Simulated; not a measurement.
# SiO2: deformation potentials from strained cells

Aim: how do the band edges of SiO2 move and split under small strains? The cell was relaxed beforehand at this level; its volume lies 2.9 % under that of the starting entry.

Main program and level: unnamed code; DFT PBEsol, scalar-relativistic, plane waves, PAW; PAW set soft_1.

## Step 1: The structure

Symmetry: I2_12_12_1, No. 24, orthorhombic system. The conventional cell has a = 4.207 Å, b = 4.617 Å, c = 15.375 Å, α = 90.00°, β = 90.00°, γ = 90.00°. Si has 4 O at 1.63 to 1.66 Å nearest. Nearest to Si lie 4 O at 1.63 to 1.65 Å. Nearest to O lie 2 Si at 1.63 to 1.65 Å. O has 2 Si at 1.66 Å nearest. O has 2 Si at 1.63 Å nearest. Farther neighbours and most contacts between anions are not listed.

## Step 2: Tighter thresholds

The runs that follow take small differences, which need a base closer to rest than an ordinary relaxation gives.

Input file input.yaml:

```yaml
crystal:
  lattice:
    - [-2.1036302853, 2.3083684333, 7.6877332199]
    - [2.1036302853, -2.3083684333, 7.6877332199]
    - [2.1036302853, 2.3083684333, -7.6877332199]
  atoms:
    - { symbol: Si, position: [0.1870313236, 0.9370313236, 0.25] }
    - { symbol: Si, position: [0.4400871818, 0.1900871818, 0.25] }
    - { symbol: Si, position: [0.0599128182, 0.3099128182, 0.75] }
    - { symbol: Si, position: [0.3129686764, 0.5629686764, 0.75] }
    - { symbol: O, position: [0.2914667659, 0.1085684572, 0.658970543] }
    - { symbol: O, position: [0.2085332341, 0.8675037771, 0.8171016914] }
    - { symbol: O, position: [0.5504020857, 0.3914315428, 0.6828983086] }
    - { symbol: O, position: [0.0688562715, 0.25, 0.3188562715] }
    - { symbol: O, position: [0.75, 0.0871884228, 0.3371884228] }
    - { symbol: O, position: [0.25, 0.4128115772, 0.1628115772] }
    - { symbol: O, position: [0.4311437285, 0.75, 0.1811437285] }
    - { symbol: O, position: [0.9495979143, 0.6324962229, 0.841029457] }
kpoints:
  mp_grid: { grid: [6, 6, 6] }
hamiltonian:
  xc: pbesol
  pseudopotentials: { kind: paw, paw: { folder: soft_1 }, xc_functional: pbe }
scf:
  occupations: { method: fixed }
output:
  forces: true
  stress: true
  eigenvalues: true
basis:
  ecutwfc: 600.0
relax:
  adjacent_minimum: "off"
  f_tol: 0.001
  max_steps: 60
  cell: { stress_tol: 0.01 }
```

Launch:

```bash
$ dft run input.yaml --threads 4 --pin off --max-ram 16384MiB --backend cpu --events-out ev --progress --plain --runs-dir out
```

Numbers of over 12 decimals in the logs are rounded to 6 here.

What it wrote:

```text
[...]
- { symbol: O, position: [0.291474, 0.108592, 0.658995] }
    - { symbol: O, position: [0.208526, 0.867521, 0.817118] }
    - { symbol: O, position: [0.550403, 0.391408, 0.682882] }
    - { symbol: O, position: [0.068858, 0.25, 0.318858] }
    - { symbol: O, position: [0.75, 0.087151, 0.337151] }
    - { symbol: O, position: [0.250000, 0.412849, 0.162849] }
    - { symbol: O, position: [0.431142, 0.75, 0.181142] }
    - { symbol: O, position: [0.949597, 0.632479, 0.841005] }
[key lines of the parts left out:]
SCF converged after 5 iterations
Free energy (F): -6984.736185 eV
Fermi energy:    2.456156 eV
P = ⅓ Tr σ = -0.0001 GPa (-0.001 kbar)
```

Wall time 47 s (4 threads of Arm Neoverse V1, shared host); peak memory 0.79 GiB; 3.1 min of CPU time.

Little changed from the start: no atom moved by 0.005 Å and no cell edge by 0.1 %.

Numbers from this step:

```
free energy                         : -6984.7362 eV
pressure                            : -9.29e-5 GPa
energy per atom                     : -582.0613 eV
volume per atom                     : 12.44 Å³/atom
VBM k                               : 0, -0.5, 0
CBM k                               : 0, 0, 0
gap on the ground-state mesh        : 5.290 eV
direct gap on the ground-state mesh : 5.352 eV
```

## Step 3: Effective masses

Central differences along 13 directions give the curvature at each extremum. Two step lengths are used, which the caption names.

Input file input.yaml:

```yaml
crystal:
  lattice:
    - [-2.1034952081, 2.3083393245, 7.688039331]
    - [2.1034952081, -2.3083393245, 7.688039331]
    - [2.1034952081, 2.3083393245, -7.688039331]
  atoms:
    - { symbol: Si, position: [0.187028039, 0.937028039, 0.25] }
    - { symbol: Si, position: [0.4400957104, 0.1900957104, 0.25] }
    - { symbol: Si, position: [0.0599042896, 0.3099042896, 0.75] }
    - { symbol: Si, position: [0.312971961, 0.562971961, 0.75] }
    - { symbol: O, position: [0.291474028, 0.108591947, 0.6589953924] }
    - { symbol: O, position: [0.208525972, 0.8675213644, 0.8171179191] }
    - { symbol: O, position: [0.5504034453, 0.391408053, 0.6828820809] }
    - { symbol: O, position: [0.0688582294, 0.25, 0.3188582294] }
    - { symbol: O, position: [0.75, 0.0871510569, 0.3371510569] }
    - { symbol: O, position: [0.25, 0.4128489431, 0.1628489431] }
    - { symbol: O, position: [0.4311417706, 0.75, 0.1811417706] }
    - { symbol: O, position: [0.9495965547, 0.6324786356, 0.8410046076] }
kpoints:
  mp_grid: { grid: [6, 6, 6] }
hamiltonian:
  xc: pbesol
  pseudopotentials: { kind: paw, paw: { folder: soft_1 }, xc_functional: pbe }
scf:
  occupations: { method: gaussian, width: 0.01 }
  n_extra_bands: 18
output:
  eigenvalues: true
  eigenstates:
    kpoints:
      - [0.0, 0.0, 0.0]
      - [-0.002678253, 0.002678253, 0.002678253]
      - [0.002939069, -0.002939069, 0.002939069]
      - [0.009788716, 0.009788716, -0.009788716]
      - [0.000184425, -0.000184425, 0.003972047]
      - [-0.003972047, 0.003972047, -0.000184425]
      - [0.005027856, 0.008815478, -0.005027856]
      - [-0.008815478, -0.005027856, 0.008815478]
      [... 151 more points cut here ...]
basis:
  ecutwfc: 600.0
checkpoint:
  read: start.run
  write: ck
  compress: false
  write_wavefunctions: false
  write_every: 100000
```

What it wrote:

```text
Warning: checkpoint.read: basis.xc_grid differs: saved 2, current 1 (points along each axis for each point of the dense box; where the key is left out runs that use forces, runs that use the stress, dielectric runs by a finite field, finite-displacement phonons, runs of phonons.displacement_patterns under a GGA or a meta-GGA, phonons by method: dfpt, dielectric runs by the response, runs on support functions, runs on [...]
[...]
--- Band table (eV; the first three rows and the last of 46) ---
  k-point 0: bands = [... 28 lower, 2.0549, 2.2455, 2.2975, 2.3944, 7.7466, 10.0644, 10.1159, 10.8255, ... 14 higher]
  k-point 1: bands = [... 28 lower, 1.9868, 2.1739, 2.3063, 2.3793, 8.5058, 10.1972, 10.6209, 11.0624, ... 14 higher]
  k-point 2: bands = [... 28 lower, 2.0711, 2.1181, 2.3529, 2.4207, 10.0570, 10.4864, 10.9899, 11.6022, ... 14 higher]
  k-point 45: bands = [... 28 lower, 2.0277, 2.2462, 2.2730, 2.4420, 8.5977, 9.3285, 9.8527, 10.4502, ... 14 higher]
[key lines of the parts left out:]
SCF converged after 3 iterations
Free energy (F): -6984.736338 eV
Fermi energy:    5.101402 eV
```

It took 65 s on 4 threads; peak memory 1.2 GiB; 4.3 min of CPU time.

Numbers from this step:

* free energy: -6984.7363 eV
* energy per atom: -582.0614 eV
* gap: 5.290 eV
* least direct gap at the extrema: 5.352 eV

Principal masses from central differences at 0.008 and 0.03 1/Å; none where several bands meet, where no mass tensor could be fitted or where the gap at the point is too small for a parabola. Band extrema:

| band | point | k1 | k2 | k3 | valleys in the zone | degeneracy | E - E_VBM (eV) | direct gap there (eV) | m1 (m_e) | m2 (m_e) | m3 (m_e) | DOS mass of one valley (m_e) | conductivity mass (m_e) | non-parabolicity (1/eV) |
| --- | --- | --- | --- | --- | --- | --- | --- | --- | --- | --- | --- | --- | --- | --- |
| conduction | Γ | 0 | 0 | 0 | 1 | 1 | 5.29 | 5.352 | 0.457 | 0.47 | 0.587 | 0.502 | 0.499 | - |
| valence | R | 0 | -0.5 | 0 | 2 | 1 | 0 | 7.921 | 2.94 | 12.8 | 42.2 | 11.7 | 6.78 | - |
| valence | (-0.62,-0.38,0.38) | 0.3758 | -0.3758 | 0.3758 | 2 | 1 | -0.0057 | 6.522 | 2.84 | 3.17 | 13.7 | 4.98 | 4.05 | - |

The refined gap is 5.290 eV, within a few meV of the value on the ground-state mesh.

## Step 4: Strained cell: uniform, +0.5 %

Uniform scaling of the cell gives the volume potentials and the stiffness against it.

The cell differs from the one that the last finished run ended in (a 8.298 → 8.340 Å, b 8.298 → 8.340 Å, c 8.298 → 8.340 Å).

Input file input.yaml:

```yaml
crystal:
  lattice:
    - [-2.1140126842, 2.3198810211, 7.7264795276]
    - [2.1140126842, -2.3198810211, 7.7264795276]
    - [2.1140126842, 2.3198810211, -7.7264795276]
  atoms:
    - { symbol: Si, position: [0.187028039, 0.937028039, 0.25] }
    - { symbol: Si, position: [0.4400957104, 0.1900957104, 0.25] }
    - { symbol: Si, position: [0.0599042896, 0.3099042896, 0.75] }
    - { symbol: Si, position: [0.312971961, 0.562971961, 0.75] }
    - { symbol: O, position: [0.291474028, 0.108591947, 0.6589953924] }
    - { symbol: O, position: [0.208525972, 0.8675213644, 0.8171179191] }
    - { symbol: O, position: [0.5504034453, 0.391408053, 0.6828820809] }
    - { symbol: O, position: [0.0688582294, 0.25, 0.3188582294] }
    - { symbol: O, position: [0.75, 0.0871510569, 0.3371510569] }
    - { symbol: O, position: [0.25, 0.4128489431, 0.1628489431] }
    - { symbol: O, position: [0.4311417706, 0.75, 0.1811417706] }
    - { symbol: O, position: [0.9495965547, 0.6324786356, 0.8410046076] }
kpoints:
  mp_grid: { grid: [6, 6, 6] }
hamiltonian:
  xc: pbesol
  pseudopotentials: { kind: paw, paw: { folder: soft_1 }, xc_functional: pbe }
scf:
  occupations: { method: gaussian, width: 0.01 }
  n_extra_bands: 11
output:
  forces: true
  stress: true
  eigenvalues: true
  eigenstates: { kpoints: [[0.0, 0.0, 0.0], [0.5, 0.0, 0.5], [0.0, 0.5, 0.0]] }
  write_potential: true
  volumetric_format: npy
basis:
  ecutwfc: 600.0
relax:
  adjacent_minimum: "off"
  f_tol: 0.002
  max_steps: 30
```

What it wrote:

```text
[...]
- { symbol: O, position: [0.288474, 0.108408, 0.655950] }
    - { symbol: O, position: [0.211526, 0.867477, 0.819935] }
    - { symbol: O, position: [0.547542, 0.391592, 0.680065] }
    - { symbol: O, position: [0.071461, 0.25, 0.321461] }
    - { symbol: O, position: [0.75, 0.091059, 0.341059] }
    - { symbol: O, position: [0.250000, 0.408941, 0.158941] }
    - { symbol: O, position: [0.428539, 0.750000, 0.178539] }
    - { symbol: O, position: [0.952458, 0.632523, 0.844050] }
[key lines of the parts left out:]
SCF converged after 2 iterations
Free energy (F): -6984.729873 eV
Fermi energy:    4.932861 eV
P = ⅓ Tr σ = -0.8885 GPa (-8.885 kbar)
```

It took 1.8 min on 4 threads; peak memory 0.82 GiB.

Relaxation path:

| step | energy less that of the first step (eV) | largest force component (eV/Å) |
| --- | --- | --- |
| 1 | 0.0000 | 0.2313 |
| 2 | -0.0061 | 0.1633 |
| 3 | -0.0115 | 0.1186 |
| 4 | -0.0125 | 0.0129 |
| 5 | -0.0125 | 0.0134 |
| 6 | -0.0125 | 0.0085 |
| 7 | -0.0125 | 0.0003 |
| 8 | -0.0125 | 0.0003 |

Forces are held to the 4 operations that the run works with; a distortion that breaks them can't arise in this run.

The atoms that moved most (Å):

| atom | dx | dy | dz | length |
| --- | --- | --- | --- | --- |
| O9 | 0.017 | 0.000 | 0.000 | 0.017 |
| O10 | -0.017 | 0.000 | 0.000 | 0.017 |
| O12 | 0.000 | 0.014 | -0.001 | 0.014 |
| O6 | 0.000 | 0.014 | 0.001 | 0.014 |
| O5 | 0.000 | -0.014 | -0.001 | 0.014 |
| O7 | 0.000 | -0.014 | 0.001 | 0.014 |
| O11 | 0.000 | -0.012 | 0.000 | 0.012 |
| O8 | 0.000 | 0.012 | 0.000 | 0.012 |

Final coordinates:

```
Si O
1.0
    -2.11401    2.31988    7.72648
     2.11401   -2.31988    7.72648
     2.11401    2.31988   -7.72648
Si O
4 8
Direct
  0.18701 0.93701 0.25000
  0.44008 0.19008 0.25000
  0.05992 0.30992 0.75000
  0.31299 0.56299 0.75000
  0.28847 0.10841 0.65595
  0.21153 0.86748 0.81993
  0.54754 0.39159 0.68007
  0.07146 0.25000 0.32146
  0.75000 0.09106 0.34106
  0.25000 0.40894 0.15894
  0.42854 0.75000 0.17854
  0.95246 0.63252 0.84405
```

From the run's Fermi level; bands 1 to 32 are filled. Levels at the listed points:

| k1 | k2 | k3 | band 30 (eV) | band 31 (eV) | band 32 (eV) | band 33 (eV) | band 34 (eV) | band 35 (eV) |
| --- | --- | --- | --- | --- | --- | --- | --- | --- |
| 0 | 0 | 0 | -2.806 | -2.752 | -2.664 | 2.609 | 4.961 | 5.078 |
| 0.5 | 0 | 0.5 | -2.915 | -2.761 | -2.609 | 5.241 | 5.365 | 5.593 |
| 0 | 0.5 | 0 | -2.915 | -2.761 | -2.609 | 5.241 | 5.365 | 5.593 |

The pressure is -0.89 GPa.

## Step 5: Strained cell: uniform, -0.5 %

The opposite sign, so that central differences cancel the even orders.

The cell differs from the one that the last finished run ended in (a 8.340 → 8.257 Å, b 8.340 → 8.257 Å, c 8.340 → 8.257 Å).

input.yaml, as its differences from that of step 4:

```diff
@@ -2,5 +2,5 @@
   lattice:
-    - [-2.1140126842, 2.3198810211, 7.7264795276]
-    - [2.1140126842, -2.3198810211, 7.7264795276]
-    - [2.1140126842, 2.3198810211, -7.7264795276]
+    - [-2.0929777321, 2.2967976279, 7.6495991343]
+    - [2.0929777321, -2.2967976279, 7.6495991343]
+    - [2.0929777321, 2.2967976279, -7.6495991343]
   atoms:
```

What it wrote:

```text
[...]
Crystal: 12 atoms, lattice volume = 147.091 Å³
Basis set: ecut = 600 eV, 4911 PW (Γ), FFT grids on a1−a2, a2, a2+a3, exchange–correlation on 100×144×72 points (8 copies of the dense FFT grid, shifted against one another)
Bands: 43, of which v1, the nominal top of the filled ones, is band 32 counted from 1 (31 counted from 0)
Symmetry: 4 space group operations
[...]
- { symbol: O, position: [0.294463, 0.108787, 0.662046] }
    - { symbol: O, position: [0.205537, 0.867583, 0.814324] }
    - { symbol: O, position: [0.553259, 0.391213, 0.685676] }
    - { symbol: O, position: [0.066264, 0.250000, 0.316264] }
    - { symbol: O, position: [0.75, 0.083256, 0.333256] }
    - { symbol: O, position: [0.250000, 0.416744, 0.166744] }
    - { symbol: O, position: [0.433736, 0.75, 0.183736] }
    - { symbol: O, position: [0.946741, 0.632417, 0.837954] }
[key lines of the parts left out:]
SCF converged after 4 iterations
Free energy (F): -6984.729745 eV
Fermi energy:    5.273345 eV
P = ⅓ Tr σ = 0.9354 GPa (9.354 kbar)
```

Elapsed: 92 s, on 4 threads; peak memory 0.8 GiB.

Relaxation path:

| step | energy less that of the first step (eV) | largest force component (eV/Å) |
| --- | --- | --- |
| 1 | 0.0000 | 0.2432 |
| 2 | -0.0063 | 0.1732 |
| 3 | -0.0117 | 0.1299 |
| 4 | -0.0130 | 0.0085 |
| 5 | -0.0130 | 0.0090 |
| 6 | -0.0130 | 0.0045 |
| 7 | -0.0130 | 0.0001 |

Forces are held to the 4 operations that the run works with; a distortion that breaks them can't arise in this run.

The atoms that moved most (Å):

| atom | dx | dy | dz | length |
| --- | --- | --- | --- | --- |
| O9 | -0.016 | 0.000 | 0.000 | 0.016 |
| O10 | 0.016 | 0.000 | 0.000 | 0.016 |
| O7 | -0.001 | 0.013 | -0.001 | 0.013 |
| O5 | 0.001 | 0.013 | 0.001 | 0.013 |
| O6 | 0.001 | -0.013 | -0.001 | 0.013 |
| O12 | -0.001 | -0.013 | 0.001 | 0.013 |
| O8 | 0.000 | -0.012 | 0.000 | 0.012 |
| O11 | 0.000 | 0.012 | 0.000 | 0.012 |

Final coordinates:

```xyz
12
Lattice="-2.0930 2.2968 7.6496 2.0930 -2.2968 7.6496 2.0930 2.2968 -7.6496" Properties=species:S:1:pos:R:3 pbc="T T T"
Si    2.0930   -1.1484    6.6863
Si    0.0000    1.1484    2.9086
Si    2.0930    1.1484   -2.9086
Si    2.0930    1.1484    0.9633
O     0.9970    1.9470   -1.9797
O     3.0900    0.3498    1.9797
O     1.0959    1.9470    1.9797
O     1.0465    0.3044    0.0000
O    -0.6980    2.2968    3.8248
O     0.6980    0.0000    3.8248
O     1.0465   -0.3044    7.6496
O     1.0959    2.6465    5.6699
```

From the run's Fermi level; bands 1 to 32 are filled. Levels at the listed points:

| k1 | k2 | k3 | band 30 (eV) | band 31 (eV) | band 32 (eV) | band 33 (eV) | band 34 (eV) | band 35 (eV) |
| --- | --- | --- | --- | --- | --- | --- | --- | --- |
| 0 | 0 | 0 | -2.907 | -2.853 | -2.75 | 2.681 | 4.947 | 4.964 |
| 0.5 | 0 | 0.5 | -2.963 | -2.83 | -2.681 | 5.309 | 5.462 | 5.786 |
| 0 | 0.5 | 0 | -2.963 | -2.83 | -2.681 | 5.309 | 5.462 | 5.786 |

The pressure is 0.94 GPa.

## Step 6: Strained cell: along x, +0.5 %

A stretch along x gives the potentials and stresses for that axis.

The cell differs from the one that the last finished run ended in (a 8.257 → 8.301 Å, b 8.257 → 8.301 Å, c 8.257 → 8.301 Å).

input.yaml, as its differences from that of step 5:

```diff
@@ -2,5 +2,5 @@
   lattice:
-    - [-2.0929777321, 2.2967976279, 7.6495991343]
-    - [2.0929777321, -2.2967976279, 7.6495991343]
-    - [2.0929777321, 2.2967976279, -7.6495991343]
+    - [-2.1140126842, 2.3083393245, 7.688039331]
+    - [2.1140126842, -2.3083393245, 7.688039331]
+    - [2.1140126842, 2.3083393245, -7.688039331]
   atoms:
```

What it wrote:

```text
[...]
Crystal: 12 atoms, lattice volume = 150.066 Å³
Basis set: ecut = 600 eV, 5031 PW (Γ), FFT grids on a1−a2, a2, a2+a3, exchange–correlation on 108×144×72 points (8 copies of the dense FFT grid, shifted against one another)
Bands: 43, of which v1, the nominal top of the filled ones, is band 32 counted from 1 (31 counted from 0)
Symmetry: 4 space group operations
[...]
- { symbol: O, position: [0.290530, 0.108469, 0.657923] }
    - { symbol: O, position: [0.209470, 0.867393, 0.817940] }
    - { symbol: O, position: [0.549453, 0.391531, 0.682060] }
    - { symbol: O, position: [0.069590, 0.25, 0.319590] }
    - { symbol: O, position: [0.75, 0.088643, 0.338643] }
    - { symbol: O, position: [0.25, 0.411357, 0.161357] }
    - { symbol: O, position: [0.430410, 0.750000, 0.180410] }
    - { symbol: O, position: [0.950547, 0.632607, 0.842077] }
[key lines of the parts left out:]
SCF converged after 4 iterations
Free energy (F): -6984.734417 eV
Fermi energy:    5.041731 eV
P = ⅓ Tr σ = -0.3733 GPa (-3.733 kbar)
```

The job ended after 67 s (4 threads; peak memory 0.81 GiB; 4.4 min of CPU time).

The steps of the relaxation:

| step | energy less that of the first step (eV) | largest force component (eV/Å) |
| --- | --- | --- |
| 1 | 0.0000 | 0.0913 |
| 2 | -0.0008 | 0.0581 |
| 3 | -0.0015 | 0.0245 |
| 4 | -0.0016 | 0.0021 |
| 5 | -0.0016 | 0.0004 |

The run keeps the 4 symmetry operations that it works with, so distortions that break them were not tested.

The relaxed structure:

```
Si O
1.0
    -2.11401    2.30834    7.68804
     2.11401   -2.30834    7.68804
     2.11401    2.30834   -7.68804
Si O
4 8
Direct
  0.18706 0.93706 0.25000
  0.43994 0.18994 0.25000
  0.06006 0.31006 0.75000
  0.31294 0.56294 0.75000
  0.29053 0.10847 0.65792
  0.20947 0.86739 0.81794
  0.54945 0.39153 0.68206
  0.06959 0.25000 0.31959
  0.75000 0.08864 0.33864
  0.25000 0.41136 0.16136
  0.43041 0.75000 0.18041
  0.95055 0.63261 0.84208
```

From the run's Fermi level; bands 1 to 32 are filled. Levels at the listed points:

| k1 | k2 | k3 | band 30 (eV) | band 31 (eV) | band 32 (eV) | band 33 (eV) | band 34 (eV) | band 35 (eV) |
| --- | --- | --- | --- | --- | --- | --- | --- | --- |
| 0 | 0 | 0 | -2.836 | -2.779 | -2.689 | 2.63 | 4.963 | 5.032 |
| 0.5 | 0 | 0.5 | -2.931 | -2.782 | -2.63 | 5.267 | 5.391 | 5.647 |
| 0 | 0.5 | 0 | -2.931 | -2.782 | -2.63 | 5.267 | 5.391 | 5.647 |

From the first step to the last the energy fell by 0.002 eV, and the largest move was 0.006 Å (O9 and 1 other atom alike).

(Part 1 of 2 ends here.)

[Launcher and loader lines and one remark on files are left out of these logs.]

[Logs are printed without paths, hosts, clocks, repeated set-up lines and the standing remarks that a program may print on its own settings, such as how far it seeks lower states.]

[Hosts, paths, dates, database ids (printed as entryN), source tags and the programs' standing remarks are cut or masked in the printed files.]
